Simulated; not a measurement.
# Trilayer T-PtS2: surface electronic structure, part 3 of 3

Aim: the bands that angle-resolved photoemission would see on trilayer T-PtS2, and the vacuum level.

DFT, PBEsol, plane-wave PAW, default files, scalar-relativistic (the session's first sound run).

So far, gap on the k-mesh (eV): step 2 (relaxation) 0.452.

## 3. Layer-resolved bands, DOS and potential (continued)

Share of each shell in the spectrum's area (%), by photon energy:

| shell | 21.2 eV | 150 eV | 600 eV | 1486.7 eV | 5950 eV |
| --- | --- | --- | --- | --- | --- |
| S 3s | 0.0 | 23.0 | 19.3 | 14.3 | 13.9 |
| S 3p | 23.5 | 58.0 | 24.6 | 8.8 | 2.5 |
| Pt 6s | 0.1 | 0.4 | 0.7 | 0.8 | 2.1 |
| Pt 5d | 76.3 | 18.5 | 55.3 | 76.0 | 81.3 |

Cross sections used, in Mb an electron:

| shell | 21.2 eV | 150 eV | 600 eV | 1486.7 eV | 5950 eV |
| --- | --- | --- | --- | --- | --- |
| S 3s | - | 0.067 | 0.0063 | 9.8e-4 | 3.4e-5 |
| S 3p | 1.1 | 0.071 | 0.0034 | 2.5e-4 | 2.5e-6 |
| Pt 6s | 0.067 | 0.0059 | 0.0011 | 2.6e-4 | 2.4e-5 |
| Pt 5d | 3.6 | 0.023 | 0.0076 | 0.0022 | 8.3e-5 |

Regions along c: top from 15.9 to 23.4 Å, middle from 11.4 to 15.9 Å.

States with weight above 0.08 nearest the zero at K of the zone, within the window kept, -7.8 to 4.6 eV (levels that the program groups as degenerate share a row):

| E (eV) | weight, total | weight, top | weight, middle |
| --- | --- | --- | --- |
| -3.83 | 1.00 | 0.50 | 0.00 |
| -3.82 | 1.00 | 0.49 | 0.02 |
| -3.45 | 1.00 | 0.38 | 0.25 |
| -2.82 | 1.00 | 0.27 | 0.45 |
| -2.40 | 2.00 | 0.41 | 1.17 |
| -2.09 | 2.00 | 0.86 | 0.28 |
| -1.78 | 2.00 | 0.73 | 0.55 |
| 0.49 | 2.00 | 0.67 | 0.66 |
| 1.25 | 2.00 | 0.82 | 0.36 |
| 2.09 | 2.00 | 0.52 | 0.96 |

States with weight above 0.08 nearest the zero at Γ of the zone, within the window kept, -7.8 to 4.6 eV (levels that the program groups as degenerate share a row):

| E (eV) | weight, total | weight, top | weight, middle |
| --- | --- | --- | --- |
| -2.02 | 2.00 | 0.33 | 1.34 |
| -2.00 | 1.00 | 0.50 | 0.00 |
| -2.00 | 1.00 | 0.50 | 0.01 |
| -1.65 | 2.00 | 0.98 | 0.05 |
| -1.45 | 2.00 | 0.69 | 0.62 |
| -0.88 | 1.00 | 0.28 | 0.43 |
| 0.00 | 1.00 | 0.26 | 0.48 |
| 1.42 | 2.00 | 0.45 | 1.09 |
| 2.00 | 2.00 | 0.96 | 0.08 |
| 2.47 | 2.00 | 0.59 | 0.82 |

States with weight above 0.08 nearest the zero at M of the zone, within the window kept, -7.8 to 4.6 eV (levels that the program groups as degenerate share a row):

| E (eV) | weight, total | weight, top | weight, middle |
| --- | --- | --- | --- |
| -2.96 | 1.00 | 0.48 | 0.04 |
| -2.89 | 1.00 | 0.49 | 0.02 |
| -2.31 | 1.00 | 0.34 | 0.33 |
| -1.59 | 1.00 | 0.26 | 0.47 |
| 1.06 | 1.00 | 0.24 | 0.53 |
| 1.15 | 1.00 | 0.25 | 0.50 |
| 1.71 | 1.00 | 0.48 | 0.05 |
| 1.79 | 1.00 | 0.48 | 0.04 |
| 1.97 | 1.00 | 0.28 | 0.43 |
| 2.46 | 1.00 | 0.28 | 0.43 |

The largest force component on a free atom is 0.115 eV/Å. The relaxation held a dispersion term that this run leaves out, so the two needn't agree; the term doesn't enter the levels.

## 4. With spin–orbit coupling

This step: DFT, PBEsol, plane-wave PAW, default files, with spin-orbit coupling.

Spin–orbit coupling splits and shifts levels of heavy atoms, so the bands are solved again with spinors.

Input file input.yaml:

```yaml
crystal:
  lattice:
    - [3.5432000002, 0.0, 0.0]
    - [-1.7716000001, 3.0685012108, 0.0]
    - [0.0, 0.0, 27.3652152]
  atoms:
    - { symbol: S, position: [0.3333333333, 0.6666666667, 0.7080845017] }
    - { symbol: Pt, position: [0.0, 0.0, 0.6633491024] }
    - { symbol: S, position: [0.6666666667, 0.3333333333, 0.6199132794] }
    - { symbol: S, position: [0.3333333333, 0.6666666667, 0.5437266135] }
    - { symbol: Pt, position: [0.0, 0.0, 0.5] }
    - { symbol: S, position: [0.6666666667, 0.3333333333, 0.4562733865] }
    - { symbol: S, position: [0.3333333333, 0.6666666667, 0.3800867206] }
    - { symbol: Pt, position: [0.0, 0.0, 0.3366508976] }
    - { symbol: S, position: [0.6666666667, 0.3333333333, 0.2919154983] }
kpoints:
  mp_grid: { grid: [12, 12, 1] }
  band_path:
    path:
      - [0.3333333333333, 0.3333333333333, 0.0]
      - [0.0, 0.0, 0.0]
      - [0.5, 0.0, 0.0]
      - [0.3333333333333, 0.3333333333333, 0.0]
    npoints: 20
scf:
  occupations: { method: fermi_dirac, width: 0.02 }
  n_extra_bands: 20
hamiltonian:
  xc: pbesol
  pseudopotentials: { kind: paw_fr }
output:
  forces: true
  write_potential: true
  volumetric_format: []
  fatbands: true
magnetization:
  noncollinear: true
  spin_orbit: true
```

Launch:

```sh
dft run input.yaml --threads 4 --pin off --max-ram 10240MiB --backend cpu --events-out ev --progress --plain --runs-dir out
```

Numbers of over 12 decimals in the logs are rounded to 6 here.

The program printed:

```text
[...]
non-collinear run that drives no moment, with spin-orbit: no starting moment large enough to seed its density (crystal.atoms[].spin), no starting occupations that ask for one, no magnetisation constraint and no magnetic field, so the semilocal B_xc is pinned to zero
Crystal: 9 atoms, lattice volume = 297.523 Å³
Basis set: ecut = 420 eV, 5785 PW (Γ), exchange–correlation on 48×48×384 points (8 copies of the dense FFT grid, shifted against one another)
Bands: 110, of which v1, the nominal top of the filled ones, is band 90 counted from 1 (89 counted from 0)
Symmetry: 12 space group operations + 12 with time reversal
[...]
k-points: 19 of 144
Projection manifold: j_resolved (fully-relativistic pseudo-atomic orbitals)
[...]
SCF iter   1: F=—  HF=-42570.335962 eV  |F-HF|=—  |Δ(HF+E_count)|=         —  Δρ=7.57e-2  dr2=1.95e1  dr2_m=0.00e0 (ungated)  ethr=3.10e-3  |M|=0.00e0 ∫|m|=0.00e0 μB  |m|>n=0.0e0 m-floor=0.0e0 τ_xc=0.0e0  β_m=0.30  ⟨swp⟩=10.4  Hψ=5892  notcnv=0  defer=34
[...]
spin=Noncollinear: Resta preconditioning applied to the charge; magnetization (m_x, m_y, m_z) channels mix plain (no charge-response kernel on spin).
SCF iter   2: F=—  HF=-42566.715132 eV  |F-HF|=—  |Δ(HF+E_count)|=    3.62e0  Δρ=3.15e-2  dr2=1.34e0  dr2_m=0.00e0 (ungated)  ethr=3.10e-3  |M|=0.00e0 ∫|m|=0.00e0 μB  |m|>n=0.0e0 m-floor=0.0e0 τ_xc=0.0e0  β_m=0.35  ⟨swp⟩=3.8  Hψ=2181  notcnv=0  defer=264
[...]
SCF iter  10: F=-42566.446145 eV  HF=-42566.446145 eV  |F-HF|=2.02e-8  |Δ(HF+E_count)|=   3.30e-7  Δρ=3.54e-6  dr2=7.41e-8  dr2_m=0.00e0 (ungated)  ethr=1.11e-10  |M|=0.00e0 ∫|m|=0.00e0 μB  |m|>n=0.0e0 m-floor=0.0e0 τ_xc=0.0e0  ⟨swp⟩=20.6  Hψ=9845  notcnv=0
SCF 1 converged in 10 iterations: F = -42566.446145 eV  dr2 = 7.41e-8
[...]
SCF converged after 10 iterations
Magnetization: |M| = 0.0000 μB,  M = (+0.0000, +0.0000, +0.0000) μB
Absolute magnetization: 0.0000 μB (∫|m|)
  site 0: m = (+0.0000, +0.0000, +0.0000) μB, |m| = 0.0000 μB  (R = 0.98 Å)
  site 1: m = (+0.0000, +0.0000, +0.0000) μB, |m| = 0.0000 μB  (R = 0.98 Å)
  site 2: m = (+0.0000, +0.0000, +0.0000) μB, |m| = 0.0000 μB  (R = 0.98 Å)
  site 3: m = (+0.0000, +0.0000, +0.0000) μB, |m| = 0.0000 μB  (R = 0.98 Å)
  site 4: m = (+0.0000, +0.0000, +0.0000) μB, |m| = 0.0000 μB  (R = 0.98 Å)
  site 5: m = (+0.0000, +0.0000, +0.0000) μB, |m| = 0.0000 μB  (R = 0.98 Å)
  site 6: m = (+0.0000, +0.0000, +0.0000) μB, |m| = 0.0000 μB  (R = 0.98 Å)
  site 7: m = (+0.0000, +0.0000, +0.0000) μB, |m| = 0.0000 μB  (R = 0.98 Å)
  site 8: m = (+0.0000, +0.0000, +0.0000) μB, |m| = 0.0000 μB  (R = 0.98 Å)
Free energy (F): -42566.446145 eV
[...]
Internal energy: -42566.446144 eV  (E = F + TS)
E sigma→0 (E₀):  -42566.446144 eV
Entropy (-TS):   -0.000000 eV (-0.000 meV/atom)
Fermi energy:    4.111670 eV
[...]
--- Forces (eV/Å), atoms counted from 1 ---
  atom   1  S     -0.00000000    -0.00000000     0.06488436
  atom   2  Pt     0.00000000     0.00000000     0.14163300
  atom   3  S     -0.00000000     0.00000000     0.02155899
  atom   4  S      0.00000000    -0.00000000     0.06300188
  atom   5  Pt     0.00000000     0.00000000     0.00000000
  atom   6  S     -0.00000000     0.00000000    -0.06300188
  atom   7  S      0.00000000    -0.00000000    -0.02155899
  atom   8  Pt    -0.00000000    -0.00000000    -0.14163300
  atom   9  S     -0.00000000     0.00000000    -0.06488436
  max |Σ_I F_I| component: 1.39e-17 eV/Å
--- Band table (eV; the first three rows and the last of 19) ---
  k-point 0: bands = [... 86 lower, 3.0376, 3.0376, 3.9121, 3.9121, 5.2049, 5.2049, 5.4720, 5.4720, ... 16 higher]
  k-point 1: bands = [... 86 lower, 3.4737, 3.4737, 3.8534, 3.8534, 5.0675, 5.0675, 5.1958, 5.1958, ... 16 higher]
  k-point 2: bands = [... 86 lower, 3.1548, 3.1548, 3.7124, 3.7124, 4.8569, 4.8569, 4.9346, 4.9346, ... 16 higher]
  k-point 18: bands = [... 86 lower, 2.0217, 2.0217, 2.2290, 2.2290, 4.3431, 4.3431, 4.5473, 4.5473, ... 16 higher]
```

Run time: 3.2 min. Hardware: 4 threads of Intel Xeon 6975P-C (Granite Rapids), shared host; peak memory 3 GiB.

Numbers from this step:

```
free energy                                                         : -42566.4461 eV
Fermi energy                                                        : 4.112 eV
gap on the k-mesh                                                   : 0.4309 eV
gap on the path                                                     : 0.388 eV
least direct gap on the path                                        : 1.104 eV
valence top on path                                                 : 0.0054 eV
upper vacuum level less the lowest empty level (Kohn–Sham affinity) : 4.818 eV
```

The electronic bands at the labelled points (eV, zero at the valence-band maximum; v1 is the highest filled band, c1 the lowest empty one):

| point | v4 | v3 | v2 | v1 | c1 | c2 | c3 | c4 |
| --- | --- | --- | --- | --- | --- | --- | --- | --- |
| K | -1.89 | -1.89 | -1.68 | -1.68 | 0.43 | 0.43 | 0.64 | 0.64 |
| halfway | -1.18 | -1.18 | -0.75 | -0.75 | 0.49 | 0.49 | 0.86 | 0.86 |
| Γ | -0.88 | -0.88 | 0.00 | 0.00 | 1.29 | 1.29 | 1.56 | 1.56 |
| halfway | -1.18 | -1.18 | -0.66 | -0.66 | 0.52 | 0.52 | 0.91 | 0.91 |
| M | -2.27 | -2.27 | -1.58 | -1.58 | 1.06 | 1.06 | 1.17 | 1.17 |
| halfway | -1.73 | -1.73 | -1.55 | -1.55 | 0.75 | 0.75 | 1.06 | 1.06 |
| K | -1.89 | -1.89 | -1.68 | -1.68 | 0.43 | 0.43 | 0.64 | 0.64 |

Side by side:

| quantity | this run | base run | difference |
| --- | --- | --- | --- |
| ionisation potential, upper face (eV) | 5.2064 | 5.2061 | 3.0e-4 |
| upper vacuum level less the lowest empty level (Kohn–Sham affinity) (eV) | 4.8184 | 4.8591 | -0.0407 |
| gap on the path (eV) | 0.388 | 0.347 | 0.0410 |
| gap on the k-mesh (eV) | 0.43093 | 0.41233 | 0.0186 |

One result that differs is the gap on the path, 0.388 eV against 0.347 eV.

## 5. Results

| Quantity | Value |
| --- | --- |
| ionisation potential | 5.21 eV |
| electron affinity (Kohn–Sham) | 4.86 eV |
| Pt 5d centre of the filled part above −10 eV, from the plotted curve, middle | -4.66 eV |

What this shows: The valence top of trilayer T-PtS2 lies 5.21 eV below the vacuum and the lowest empty level 4.86 eV without spin–orbit coupling (5.21 and 4.82 eV with it). The gap on the path is indirect, between two points on the line from K to Γ; with spin–orbit coupling it is indirect, between two points on the line from K to Γ, 0.39 eV. At 21.2 eV the valence spectrum has its highest listed peaks within 10.8 eV at 2.3 eV (Pt 5d), 3.4 eV (Pt 5d), 4.8 eV (Pt 5d) and 6.7 eV (Pt 5d). At 1486.7 eV the valence spectrum has its highest listed peaks within 13 eV at 3.4 eV (Pt 5d), 4.8 eV (Pt 5d) and 6.6 eV (Pt 5d). The shell named is the one with most of the intensity, cross sections included, not always the one with most states there. With spin-orbit coupling on, the ionisation potential stays within 0.02 eV. The in-plane lattice is the parent's, not this functional's own, and band edges are sensitive to such strain. Where the k-mesh misses a band edge that the path finds, ionisation potential and affinity are moved to the path's edges (steps: bands and soc). The affinity uses the Kohn–Sham gap, which is too small, so the true affinity is lower and the true ionisation potential usually higher.

[Logs are printed without paths, hosts, clocks, repeated set-up lines and the standing remarks that a program may print on its own settings, such as how far it seeks lower states.]

[Hosts, paths, dates, database ids (printed as entryN), source tags and the programs' standing remarks are cut or masked in the printed files.]

[Maps of the electrostatic potential energy from the program leave out the sawtooth potential of an applied field or a dipole correction, so their vacuum need not be flat; work functions include it.]
